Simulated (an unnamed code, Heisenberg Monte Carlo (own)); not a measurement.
# MnCoP: the spin model worked by hand

Given the computed couplings of MnCoP, work out by hand what they imply, and check the program's own numbers.

Program: the unnamed code. Level of theory: PBEsol; plane-wave spin-polarised DFT, collinear, default PAW files, exchange couplings from one run's states. Results are calculated unless marked as measured.

In doubt: couplings from runs with rigid moments are approximate, which bears on exchange couplings and what follows from them.

## Step 1: The structure

The structure is orthorhombic, space group Pnma (No. 62). The conventional cell has a = 5.960 Å, b = 3.490 Å, c = 6.717 Å, α = 90.00°, β = 90.00°, γ = 90.00°. Nearest to Mn lie 5 P at 2.42 to 2.55 Å and 1 Co at 2.69 Å. Co has 4 P at 2.20 to 2.29 Å and 2 Co at 2.52 Å and 1 Mn at 2.69 Å nearest. Nearest to P lie 4 Co at 2.20 to 2.29 Å and 5 Mn at 2.42 to 2.55 Å. Farther neighbours are not listed.

## Step 2: Given

input.yaml

```yaml
crystal:
  lattice:
    - [5.96, 0.0, 0.0]
    - [0.0, 3.49, 0.0]
    - [0.0, 0.0, 6.717]
  atoms:
    - { symbol: Mn, position: [0.0288, 0.25, 0.835], spin: 2.7 }
    - { symbol: Mn, position: [0.4712, 0.75, 0.335], spin: 2.7 }
    - { symbol: Mn, position: [0.5288, 0.25, 0.665], spin: 2.7 }
    - { symbol: Mn, position: [0.9712, 0.75, 0.165], spin: 2.7 }
    - { symbol: Co, position: [0.1394, 0.25, 0.4463] }
    - { symbol: Co, position: [0.3606, 0.75, 0.9463] }
    - { symbol: Co, position: [0.6394, 0.25, 0.0537] }
    - { symbol: Co, position: [0.8606, 0.75, 0.5537] }
    - { symbol: P, position: [0.7642, 0.25, 0.3723] }
    - { symbol: P, position: [0.7358, 0.75, 0.8723] }
    - { symbol: P, position: [0.2642, 0.25, 0.1277] }
    - { symbol: P, position: [0.2358, 0.75, 0.6277] }
magnetization:
  spin_polarized: true
kpoints:
  mp_grid: { grid: [8, 14, 8] }
  band_path:
    path:
      - [0.0, 0.0, 0.0]
      - [0.5, 0.0, 0.0]
      - [0.5, 0.5, 0.0]
      - [0.0, 0.5, 0.0]
      - [0.0, 0.0, 0.0]
      - [0.0, 0.0, 0.5]
      - [0.5, 0.0, 0.5]
    npoints: 11
hamiltonian:
  xc: pbesol
scf:
  occupations: { method: fermi_dirac, width: 0.05 }
  lower_state_search: "off"
output:
  write_bands: true
  eigenstates:
    nscf_kmesh: { grid: [10, 16, 8] }
    top_band: c148
    exchange_couplings: { magnetic: [{ species: Mn }] }
checkpoint:
  read: ground.run
```

Run with:

```sh
> dft run input.yaml --threads 8 --pin off --max-ram 16384MiB --backend cpu --events-out ev --progress --plain --runs-dir out
```

Numbers of over 12 decimals in the logs are rounded to 6 here.

What it wrote:

```text
[...]
k-point 0 ↑: bands = [... 70 lower, 15.7150, 15.8356, 15.9107, 16.0246, 16.0605, 16.1495, 16.2474, 16.3316, ... 18 higher]
  k-point 1 ↑: bands = [... 70 lower, 15.7171, 15.8587, 15.8751, 16.0031, 16.0366, 16.1548, 16.2447, 16.2974, ... 18 higher]
  k-point 2 ↑: bands = [... 70 lower, 15.7425, 15.7528, 15.9410, 15.9518, 15.9654, 16.1438, 16.2505, 16.2865, ... 18 higher]
  k-point 199 ↓: bands = [... 70 lower, 17.3790, 17.3790, 17.9949, 17.9949, 17.9949, 17.9949, 18.3499, 18.3499, ... 18 higher]
[key lines of the parts left out:]
SCF converged after 3 iterations
Magnetization: 12.0141 μB (80.0071 up, 67.9929 down)
Free energy (F): -38815.142751 eV
Fermi energy:    16.859741 eV
```

The job ended after 13 min (8 threads of Arm Neoverse N1, shared host; peak memory 8.3 GiB; 1.7 h of CPU time).

No rotation is typed; constrained moments failed or did not fit here, and the run fell back to rigid ones.

This run about the ferromagnetic state, at rigid moments, gave the couplings below. The convention is E = −Σ J_ij e_i·e_j over ordered pairs of unit vectors, so every pair counts twice and J > 0 favours parallel moments. The Mn atoms that carry the moments see the same couplings, so one of them stands for all; s is +1 for neighbours whose moment is parallel in this state and −1 for opposed ones.

| distance (Å) | neighbours z | s | J (meV) |
| --- | --- | --- | --- |
| 2.84 | 2 | +1 | 14.1 |
| 3.19 | 2 | +1 | 7.63 |
| 3.49 | 2 | +1 | 10.2 |
| 4.61 | 4 | +1 | 2.23 |
| 4.73 | 4 | +1 | 1.25 |
| 4.84 | 2 | +1 | 13.4 |
| 5.04 | 4 | +1 | 3.3 |
| 5.70 | 2 | +1 | -0.508 |
| 5.96 | 2 | +1 | -0.041 |
| 6.29 | 2 | +1 | -0.00095 |
| 6.32 | 2 | +1 | -1.1 |
| 6.72 | 2 | +1 | -1.4 |

Shells beyond 6.72 Å are left out: from this cut on the running sum stays, over the next shells, within 2.5 % of the sum out to 9.4 Å, so closeness to the program's value is partly built in; the exercise shows the formula.

## Step 3: The molecular field

Replace the neighbours of one spin by their thermal mean, ⟨e_j⟩ = s_j m ẑ. Since each pair enters the energy twice, the spin feels E = −h e_z with h = 2 J₀ m and J₀ = Σ z s J. A classical unit vector in this field has m = L(h/k_BT), and the Langevin function starts as L(x) ≈ x/3. A solution with m ≠ 0 first appears where 2 J₀/(3 k_BT) = 1.

| distance (Å) | z × s × J | term (meV) | running J₀ (meV) | 2 J₀/3k_B (K) |
| --- | --- | --- | --- | --- |
| 2.84 | 2 × (+1) × (14.1) | 28.2 | 28.2 | 218 |
| 3.19 | 2 × (+1) × (7.63) | 15.3 | 43.5 | 336 |
| 3.49 | 2 × (+1) × (10.2) | 20.4 | 63.9 | 494 |
| 4.61 | 4 × (+1) × (2.23) | 8.92 | 72.8 | 563 |
| 4.73 | 4 × (+1) × (1.25) | 5 | 77.8 | 602 |
| 4.84 | 2 × (+1) × (13.4) | 26.8 | 105 | 809 |
| 5.04 | 4 × (+1) × (3.3) | 13.2 | 118 | 911 |
| 5.70 | 2 × (+1) × (-0.508) | -1.02 | 117 | 903 |
| 5.96 | 2 × (+1) × (-0.041) | -0.082 | 117 | 903 |
| 6.29 | 2 × (+1) × (-0.00095) | -0.0019 | 117 | 903 |
| 6.32 | 2 × (+1) × (-1.1) | -2.2 | 114 | 886 |
| 6.72 | 2 × (+1) × (-1.4) | -2.8 | 112 | 864 |

With k_B = 0.08617 meV/K: T = 2 × 111.7 / (3 × 0.08617) = 864 K. The program, summing all shells, gives 863 K.

## Step 4: A check against total energies

The energy of a collinear order is −Σ z s J a spin, with the signs s of that order. Summed by program over every pair out to 9.4 Å, against the free energies of self-consistent runs at a smearing of 0.05 eV (meV a magnetic atom, above «ferro ++++++++»; q in fractions of the reciprocal vectors of the smallest cell):

| typed order | from the couplings | self-consistent | largest moment (μB) |
| --- | --- | --- | --- |
| antiferro q=(0,1/2,1/2) +−+−+−+−+−−+−++− | 119 | 145 | 2.70 |

## Step 5: Results

* J₀ from the table: 112 meV
* mean-field temperature by hand: 864 K
* mean-field temperature of the program: 863 K

**Reading.** The table gives J₀ = 112 meV and a mean-field temperature of 864 K, 0.17 % from the program's value. Summed by distance, the neighbours at 2.84 Å support the order most, with 28.2 meV. The negative terms, 5 of 12, work against the order and lower J₀ by 6.10 meV together. The couplings miss the energies of the other orders by up to 18 %; leaving out the last 1 Å of pairs moves the sums by up to 1.48 meV. Fluctuations lower the estimate: 631 K by Tyablikov, 636 K by Monte Carlo (own code), smoothed heat-capacity peak and 704 K by its susceptibility peak, against 863 K in mean field.

**Limits.** In sibling runs with other settings (the functional; 1 of 1 at rigid moments) this order has 805 K in mean field. This exercise is set only for crystals whose listed pairs give the program's mean-field value within 4 %, so that agreement is no test of the method. Temperatures are for classical spins of fixed length. Couplings at rigid moments can miss size and sign. The cell is a database entry; whether it is the phase that this substance takes at low temperature was not checked, so the results belong to this structure alone. The program's own search for lower states was off in the run that this rests on.

[Logs and program files are shortened in this print: banners, set-up blocks, solver, clock and traceback lines can be left out without a mark of their own.]

[Logs are printed without paths, hosts, clocks, repeated set-up lines and the standing remarks that a program may print on its own settings, such as how far it seeks lower states.]

[Hosts, paths, dates, database ids (printed as entryN), source tags and the programs' standing remarks are cut or masked in the printed files.]

[Where a cell is said to come from a database of computed structures, the database is the Materials Project.]
